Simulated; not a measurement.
# SiO2 (P3_121): V_Si-H, q = −1, part 2 of 2

One charge state (−1) of a complex in SiO2 (P3_121), run in a cell of 72 host atoms with 1 Si taken out and 1 H put in.

Plane-wave PAW DFT, r2SCAN and PBEsol; relaxation and single points of a defect supercell at fixed charge in a uniform background.

So far. Step 2 (Relaxation, r2SCAN): Neighbours of the added atoms: H72: O9 0.98, O13 1.82, O4 2.08 Å.

### Step 3. Single point

Level of this step: plane-wave PAW DFT, r2SCAN; single point of a charged defect supercell on the structure relaxed with r2SCAN; PAW set soft_1.

The relaxed structure is kept and the sampling changed to a 2×2×2 shifted mesh. This run also reports how far each state near the gap is spread, and the spin density at the nuclei.

The sampling is now a 2×2×2 shifted mesh.

Contents of qm1_M2.point/input.yaml:

```yaml
crystal:
  checkpoint: "../qm1_M2.relax.run"
  host: checkpoint
total_charge: -1
basis:
  ecutwfc: 500
  xc_grid: 2
hamiltonian:
  xc: r2scan
  pseudopotentials: { kind: paw, paw: { folder: soft_1 } }
kpoints:
  mp_grid: { grid: [2, 2, 2], shift: [0.5, 0.5, 0.5] }
magnetization:
  spin_polarized: true
  initial_magnetization: 2
  spin_locking: { lock_magnetization: hard }
scf:
  occupations: { method: fermi_dirac, width: 0.01 }
  max_iter: 100
output:
  forces: true
  eigenvalues: true
  charged_corrections:
    epsilon: [2.49, 2.49, 2.52]
    static_epsilon: [4.64, 4.64, 4.86]
    defect_position: [0.265514, 0.265514, 0.5]
  eigenstates: { localisation: true }
  populations: true
  efg: {}
  band_densities: [{ bands: [v1, v1] }, { bands: [c1, c1] }]
  write_density: true
  write_potential: true
  volumetric_format: npy
  elf: true
checkpoint:
  read: "../qm1_M2.relax.run"
  write: "../qm1_M2.point.run"
  compress: false
  write_wavefunctions: false
  write_every: 100000
```

Launch:

```sh
$ dft run input.yaml --threads 4 --pin off --max-ram 15073MiB --backend cpu --events-out ev --progress --plain --runs-dir out
```

Numbers of over 12 decimals in the logs are rounded to 6 here.

What it wrote:

```text
[...]
crystal.checkpoint: the structure is that of <dir>, a `relax` run, at its step 14: its result, under r2scan at a charge of -1 e; 72 atoms read, 0 with a starting moment; crystal.structure_sha256 for this input is
[...]
Crystal: 72 atoms, lattice volume = 908.797 Å³
Basis set: ecut = 500 eV, 23025 PW (Γ), exchange–correlation on 144×144×160 points (8 copies of the dense FFT grid, shifted against one another)
Bands: 264, of which v1, the nominal top of the filled ones, is band 191 counted from 1 (190 counted from 0)
Symmetry: 1 space group operations
[...]
k-points: 4 of 8 (time reversal used)
[...]
Stability of the state it starts from, as read at its close in the collinear treatment: not read, because the mixer in use, unlike msr1, does not test its closes by its own steps (another_mixer); its run was given moments
Starting moments: Σ|m| = 2 μB on 72 of 72 sites; this step starts from the density that it was given
[...]
SCF iter   9: F=-42082.840946 eV  HF=-42082.840946 eV  |F-HF|=1.14e-8  |Δ(HF+E_count)|=   8.85e-8  Δρ=2.21e-6 (↑1.41e-6 ↓2.21e-6)  dr2=5.51e-8  dr2_τ=3.39e-10  dr2_m=2.16e-9  M=2.000 μB ∫|m|=2.204 μB  ethr=2.62e-11  ⟨swp⟩=13.0  Hψ=14435  notcnv=0
SCF 1 converged in 9 iterations: F = -42082.840946 eV  dr2 = 5.51e-8
[...]
this state was not tested for a lower state beside it, because the mixer in use, unlike msr1, does not test its closes by its own steps (another_mixer; see scf.mixing.algorithm and scf.lower_state_search)
SCF converged after 9 iterations
Magnetization: 2.0000 μB (192.0000 up, 190.0000 down)
Absolute magnetization: 2.2042 μB (∫|ρ↑−ρ↓|, with the PAW one-centre terms)
[...]
Per-site moments (μB) at R_I (Å): [(-7.634757609710391e-6, 0.663768), (-0.000514896, 0.665051), (-2.916069281113591e-6, 0.664082), [... 69 left out ...]
Free energy (F): -42082.840946 eV
[...]
Internal energy: -42082.840946 eV  (E = F + TS)
E sigma→0 (E₀):  -42082.840946 eV
Fermi energy:    3.544776 (↑ 5.720181, ↓ 3.544776) eV
[...]
--- Forces (eV/Å), atoms counted from 1 ---
  atom   1  Si    -0.00271288    -0.00651441     0.00155314
  atom   2  Si    -0.00318891     0.00964353    -0.00318892
  [... 1 atom left out ...]
  atom   4  O     -0.00013048    -0.00722664     0.00173603
  [... 4 atoms left out ...]
  atom   9  O      0.00152696    -0.00068606    -0.00706765
  [... 1 atom left out ...]
  atom  11  Si    -0.00054965    -0.01446606     0.00208994
  [... 1 atom left out ...]
  atom  13  O     -0.00626690     0.00701745     0.00478606
  atom  14  O     -0.00357526     0.01046672     0.00369793
  atom  15  O     -0.00345557    -0.00183444    -0.00393724
  [... 13 atoms left out ...]
  atom  29  Si     0.01033627    -0.00915940    -0.00675051
  [... 7 atoms left out ...]
  atom  37  Si    -0.00256457    -0.00560712     0.00452137
  [... 34 atoms left out ...]
  atom  72  H      0.00591913    -0.00084232     0.00058630
  max |Σ_I F_I| component: 1.99e-3 eV/Å
--- PAW observables at the nuclei: V_zz in 10²¹ V/m², potentials from the cell's mean, atoms counted from 1 ---
  [... 2 lines on atoms farther from the defect left out ...]
  atom   2  Si V_zz =    -3.145586   η = 0.5952   by run symmetry: allowed
            electrostatic potential = -1354.384407 V   contact ρ = 12845.962542 e/Å³   contact ρ_s (e/Å³): all electrons -0.204573, valence -0.199047
  [... 2 lines on atoms farther from the defect left out ...]
  atom   4  O  V_zz =   +11.423802   η = 0.7221   by run symmetry: allowed
[...]
atom   9  O  V_zz =   +11.365960   η = 0.4494   by run symmetry: allowed
[...]
atom  11  Si V_zz =    -2.187887   η = 0.4332   by run symmetry: allowed
[...]
atom  13  O  V_zz =   +10.888169   η = 0.8245   by run symmetry: allowed
[...]
atom  14  O  V_zz =    +9.523824   η = 0.1975   by run symmetry: allowed
[...]
atom  15  O  V_zz =   +22.000587   η = 0.5469   by run symmetry: allowed
[...]
atom  29  Si V_zz =    -3.784243   η = 0.4738   by run symmetry: allowed
[...]
atom  37  Si V_zz =    -2.392037   η = 0.2800   by run symmetry: allowed
[...]
atom  72  H  V_zz =    +3.437094   η = 0.0409   by run symmetry: allowed
[...]
F Makov-Payne    = n/a  (the rows are of the electrons' constant alone; dft place-levels tells what screens the charge)
[...]
--- Band table (eV; the first three rows and the last of 8) ---
[...]
[... further k-points left out ...]
--- Löwdin populations: 72 sites ---
  site symbol       q [e]    m [muB]
     0     Si      2.2038    -0.0002
     1     Si      2.2395    -0.0161
  [... 1 atom left out ...]
     3      O      6.5825     0.6477
  [... 4 atoms left out ...]
     8      O      6.7501    -0.0006
  [... 1 atom left out ...]
    10     Si      2.2220    -0.0204
  [... 1 atom left out ...]
    12      O      6.6811     0.4354
    13      O      6.7910     0.0027
    14      O      6.4532     0.8504
  [... 13 atoms left out ...]
    28     Si      2.2502    -0.0046
  [... 7 atoms left out ...]
    36     Si      2.2192    -0.0003
  [... 34 atoms left out ...]
    71      H      0.5754    -0.0032
  spilling = 0.013490 (of n_electrons = 382.000000)
--- Band densities, each state counted as filled ---
  window                                       electrons  max residual (eV)  cut levels
  bands: [v1, v1]                    1.000000 + 1.000000             3.1e-4           0
  bands: [c1, c1]                    1.000000 + 1.000000             7.5e-5           0
```

It took 4.1 min on 4 threads of Arm Neoverse V2, shared host; peak memory 6.2 GiB.

Reading the cycles: dr2 is the Hartree energy of the density residual (eV), the measure of convergence; HF is the Harris–Foulkes estimate of the energy, which meets the free energy F at convergence.

Under r2SCAN at a 2×2×2 shifted mesh the largest force component on this structure is 0.01 eV/Å.

States next to the filling edge at the first k-point, on the run's own zero (eigenstates.tsv). The participation number counts the atoms that a state is spread over, of 72; bands count from 0.

```csv
spin,band,energy (eV),occupation,participation,largest share on,share
down,184,1.717,1.00,25.4,O33,0.11
down,185,1.955,1.00,6.4,O9,0.32
down,186,2.322,1.00,3.4,O15,0.49
down,187,2.689,1.00,2.4,O4,0.63
down,188,2.752,1.00,3.2,O13,0.49
down,189,2.999,1.00,2.3,O13,0.65
down,190,4.092,0.00,1.8,O15,0.74
down,191,4.562,0.00,2.7,O4,0.48
down,192,9.216,0.00,63.3,O35,0.02
down,193,9.890,0.00,51.8,O48,0.04
down,194,9.955,0.00,49.1,O5,0.05
up,186,1.716,1.00,28.2,O15,0.11
up,187,1.792,1.00,16.2,O15,0.18
up,188,2.142,1.00,3.9,O9,0.48
up,189,2.266,1.00,2.4,O4,0.64
up,190,2.389,1.00,2.9,O13,0.52
up,191,2.662,1.00,1.9,O13,0.72
up,192,9.193,0.00,63.8,O35,0.02
up,193,9.880,0.00,51.7,O48,0.04
up,194,9.935,0.00,49.3,O5,0.05
up,195,10.138,0.00,58.9,O66,0.03
up,196,10.642,0.00,60.1,O31,0.03
```

Under r2SCAN at the first k-point of a 2×2×2 shifted mesh, the highest filled state is spin down, spread over 2 of 72 atoms, and the lowest empty one, 1.09 eV above it, is spin down, spread over 2 of 72 atoms.

Valence electrons by atom (Löwdin), nearest atoms first, with the excess over far atoms of the same element, which can also hold differences between inequivalent host sites (the log counts sites from 0):

```csv
atom,distance from the centre (Å),electrons,excess
H72,1.03,0.575,-
O4,1.40,6.582,-0.214
O13,1.68,6.681,-0.116
O15,1.79,6.453,-0.343
O9,1.83,6.750,-0.047
Si2,2.86,2.240,0.034
Si29,2.90,2.250,0.045
Si37,3.04,2.219,0.014
```

The largest moments in the atoms' spheres: O15 0.61, O4 0.49, O13 0.33, O16 0.04, O43 0.01, O34 0.01 μB.

Isotropic hyperfine couplings from the contact spin densities (Fermi contact term with core polarisation, no dipolar part), the largest:

```csv
atom,isotope,distance from the centre (Å),contact spin density (e/Å³),A (MHz)
O4,17O,1.40,1.18,-52.8
O13,17O,1.68,1.04,-46.9
O15,17O,1.79,0.738,-33.1
Si11,29Si,3.08,-0.353,23.2
Si2,29Si,2.86,-0.205,13.5
Si29,29Si,2.90,-0.100,6.6
O43,17O,4.06,0.131,-5.9
O44,17O,3.52,-0.0555,2.5
O16,17O,3.96,0.0432,-1.9
O32,17O,4.27,-0.0391,1.8
```

Spin density in the ab plane at fractional z = 0.500, through the centre, with atoms of O and Si and H within 0.45 Å of it.

Ten even steps from '_' (-0.01 e/Å³) to '@' (0.60 e/Å³), each cell a mean:
```
________________________________________________________
________________________________________________________
________________________________________________________
________________________________________________________
________________________________________________________
________________________________________________________
________________________________________________________
________________________________________________________
________________________________________________________
________________________________________________________
________________________________________________________
________________..::..__________________________________
________________--::____________________________________
____________--@@++______________________________________
__________..==##::______________________________________
________________________________________________________
________________________________________________________
________________________________________________________
________________________________________________________
________________________________________________________
________________________________________________________
________________________________________________________
________________________________________________________
________________________________________________________
```
Columns run along a (9.8 Å), rows up along b (9.8 Å). Atoms in or near the plane, at fractional coordinates: O at (0.28, 0.44), Si at (0.26, 0.77), Si at (0.76, 0.26), Si at (0.76, 0.76), H at (0.38, 0.33).

Valence density in the ab plane at fractional z = 0.500, through the centre, with atoms of O and Si and H within 0.45 Å of it. It is the smooth field of the valence electrons, not physical close to the nuclei.

Ten steps, logarithmic in the rise over the least value, from '0' (0.0 e/Å³) to '9' (5.2 e/Å³), each cell a mean:
```
0000013676421000000124554210
1000135776421111000246764211
3100146765333432001356653333
4211245554456542101345544565
4211234334677631112343346776
2112333235666421123432356765
1123443344443211234433445542
0123444333221001234443333211
0122333221100001223333211000
0011222111110000112221100000
0001111234321000011111111100
0000013577531000000012343210
0000136899631001000134664210
1100247998522222211246764211
3211247875334554211356653334
4211234433457775212355544566
4211222223568864212344346776
2112332112467642123332356775
1123432112344321123333445542
1234431001121101233444333221
1223211000000001123433211000
0111100000000000122321100000
0000000112210000011111111100
0000001344421000000012333210
```
Columns run along a (9.8 Å), rows up along b (9.8 Å). Atoms in or near the plane, at fractional coordinates: O at (0.28, 0.44), Si at (0.26, 0.77), Si at (0.76, 0.26), Si at (0.76, 0.76), H at (0.38, 0.33).

ELF in the ab plane at fractional z = 0.500, through the centre, with atoms of O and Si and H within 0.45 Å of it. It is the smooth field of the valence electrons, not physical close to the nuclei.

Ten even steps from '_' (0.00) to '@' (0.86), each cell a mean:
```
__________--##@@@@@@%%==______________..==##@@@@%%==____
::..____..**%%@@@@%%++....::--..______--##@@@@%%**..__..
**--____::**%%@@@@**::::++####==______==##%%%%**::..==**
%%==____..==**##++::==##%%@@%%==______--++**++::--**%%@@
##::____..::::::..--%%@@@@@@**..____..::::::..--##@@@@@@
==____::--::..--::**%%@@@@##--__..::----..--::**@@@@@@%%
____::====::....::++**##**--__..--==++::....::++##%%##==
__..----::::--::..::::::..____::------::::::::::====--__
__........----::______________........--==::..__________
________..::..____......____________::----..____________
________..____::++##**++::__________....____..::--::____
__________..++%%@@@@@@##::________________--**%%##++..__
________..++%%@@%%@@@@**..____________..==%%@@@@%%==____
--..____--##@@%%%%@@##::..::++++--____--##@@@@@@**..__::
##--____--##%%@@@@**::--++##@@%%++____==%%@@@@##::::++##
%%==____::==++**==..**%%%%@@@@@@==__..==**##**::--##%%@@
##::____........__--%%@@@@@@@@**..__..::----::--%%@@@@@@
--__..::----..____::**%%@@@@##::__..::::..--::**@@@@@@%%
__..==****++::____..++##%%**::__..----::....::++##%%##==
__--**##**--________::==--..____::::::::----::::====::__
..==++++--..____________________....::====--..__________
__::::..__________________________..::==--..____________
______________..::====--__________..::::..____::::..____
____________::**%%%%%%++..________________::**####==..__
```
Columns run along a (9.8 Å), rows up along b (9.8 Å). Atoms in or near the plane, at fractional coordinates: O at (0.28, 0.44), Si at (0.26, 0.77), Si at (0.76, 0.26), Si at (0.76, 0.76), H at (0.38, 0.33).

### Step 4. Single point, PBEsol

PBEsol on the same structure is run to see how far the result rests on the functional, though not on the errors that semilocal functionals share; the sampling changes too, to one point at (¼, ¼, ¼), so differences hold both changes.

The sampling is now one point at (¼, ¼, ¼).

Contents of qm1_M2.pbesol/input.yaml:

```yaml
crystal:
  checkpoint: "../qm1_M2.relax.run"
  host: checkpoint
total_charge: -1
basis:
  ecutwfc: 420
  xc_grid: 2
hamiltonian:
  xc: pbesol
  pseudopotentials: { kind: paw, paw: { folder: soft_1 }, xc_functional: pbe }
kpoints:
  mp_grid: { grid: [1, 1, 1], shift: [0.25, 0.25, 0.25] }
magnetization:
  spin_polarized: true
  initial_magnetization: 2
  spin_locking: { lock_magnetization: hard }
scf:
  occupations: { method: fermi_dirac, width: 0.01 }
  max_iter: 100
output:
  forces: true
  eigenvalues: true
  charged_corrections:
    epsilon: [2.49, 2.49, 2.52]
    static_epsilon: [4.64, 4.64, 4.86]
    defect_position: [0.265514, 0.265514, 0.5]
checkpoint:
  write: "../qm1_M2.pbesol.run"
  compress: false
  write_wavefunctions: false
  write_every: 100000
```

What it wrote:

```text
[...]
Crystal: 72 atoms, lattice volume = 908.797 Å³
Basis set: ecut = 420 eV, 17845 PW (Γ), exchange–correlation on 144×144×150 points (8 copies of the dense FFT grid, shifted against one another)
Bands: 264, of which v1, the nominal top of the filled ones, is band 191 counted from 1 (190 counted from 0)
Symmetry: 1 space group operations
[...]
k-points: 1
[...]
Starting moments: Σ|m| = 2 μB on 3 of 72 sites
[...]
SCF iter   1: F=—  HF=-41327.945784 eV  |F-HF|=—  |Δ(HF+E_count)|=         —  Δρ=6.04e-2 (↑5.88e-2 ↓6.04e-2)  dr2=1.14e2  dr2_m=5.05e-1  M=2.000 μB ∫|m|=2.096 μB  β_m=0.30  ethr=3.10e-3  ⟨swp⟩=6.0  Hψ=2352  notcnv=0  defer=48
[...]
E sigma→0 (E₀):  -41297.101625 eV
Fermi energy:    3.487545 (↑ 5.840064, ↓ 3.487545) eV
[...]
--- Forces (eV/Å), atoms counted from 1 ---
  atom   1  Si     0.00135004    -0.06679480    -0.08882488
  atom   2  Si    -0.25240378    -0.06505198    -0.05504971
  [... 1 atom left out ...]
  atom   4  O      0.44249738     0.08694421     0.25914417
  [... 4 atoms left out ...]
  atom   9  O      0.42227039     0.01272692     0.08039868
  [... 1 atom left out ...]
  atom  11  Si    -0.60839147     0.70345261    -0.20249715
  [... 1 atom left out ...]
  atom  13  O      0.25787345    -0.16904307    -0.44893579
  atom  14  O     -0.11286243     0.10576888    -0.16304978
  atom  15  O      0.09894182    -0.17891126    -0.06004120
  [... 13 atoms left out ...]
  atom  29  Si    -0.11006311     0.01852227     0.29859661
  [... 7 atoms left out ...]
  atom  37  Si    -0.04060388     0.04136661     0.05296689
  [... 34 atoms left out ...]
  atom  72  H     -0.59605134     0.07837402     0.13816691
  max |Σ_I F_I| component: 9.18e-6 eV/Å
[...]
--- Band table (eV) ---
[...]
[key lines of the parts left out:]
SCF converged after 20 iterations
Magnetization: 2.0000 μB (192.0000 up, 190.0000 down)
Free energy (F): -41297.101625 eV
```

The job ended after 47 s (4 threads; peak memory 2.5 GiB).

Under PBEsol at one point at (¼, ¼, ¼) the largest force component on this structure is 0.70 eV/Å, so it isn't at rest in these settings. Filled and empty levels lie 0.45 eV apart, against 1.09 eV under r2SCAN at the same k-points.

The largest moments in the atoms' spheres: O15 0.52, O4 0.49, O13 0.34, O16 0.05, O43 0.01, O34 0.01 μB.

### Step 5. Results

```json
{
  "charge": "−1",
  "total moment": "2.00 μB, locked in the input",
  "energy over the lowest state of this charge, uncorrected": "0.07 eV",
  "energy gained in the first finished relaxation of this state as set up": "3.67 eV, from the start as set up",
  "largest displacement from the places given at the start (r2SCAN)": "0.55 Å",
  "atoms nearest to the centre (r2SCAN)": "H 1.03, O 1.40, O 1.68, O 1.79, O 1.83, Si 2.86, Si 2.90 Å",
  "highest filled state at the first k-point": "spin down, spread over 2 of 72 atoms",
  "lowest empty state at the first k-point": "1.09 eV above it, spin down, spread over 2 of 72 atoms",
  "largest moment in an atom's sphere": "0.52 μB on O15; 1 other comes within a tenth of that",
  "largest contact hyperfine coupling": "-53 MHz (17O, O4)"
}
```

At charge −1 the cell relaxes by 3.67 eV from its start (a figure that depends in part on that start) in its first finished relaxation; after the last one (r2SCAN) atoms stand up to 0.55 Å from the places given at the start; at the first k-point the highest filled state is spread over 2 of 72 atoms and the lowest empty one lies 1.09 eV above it. Another run of this charge, with another spin or start, lies 0.07 eV lower under r2SCAN at a 2×2×2 shifted mesh, a margin that sampling or further relaxation can turn. The energy fell by 3.666 eV from the randomly displaced start; against the sites as typed, H72 ends farthest off, by 0.55 Å, once the mean shift is taken out. Limits: r2SCAN makes the gap too small and tends to spread out bound carriers.

[Logs are printed without paths, hosts, clocks, repeated set-up lines and the standing remarks that a program may print on its own settings, such as how far it seeks lower states.]

[Hosts, paths, dates, database ids (printed as entryN), source tags and the programs' standing remarks are cut or masked in the printed files.]

[A defect's name tells the site on which it was built; relaxed atoms can leave that site.]

[For some hosts the program warned that the k-mesh of the response run may be too coarse for force constants and the static dielectric constant; such warnings are not shown here.]
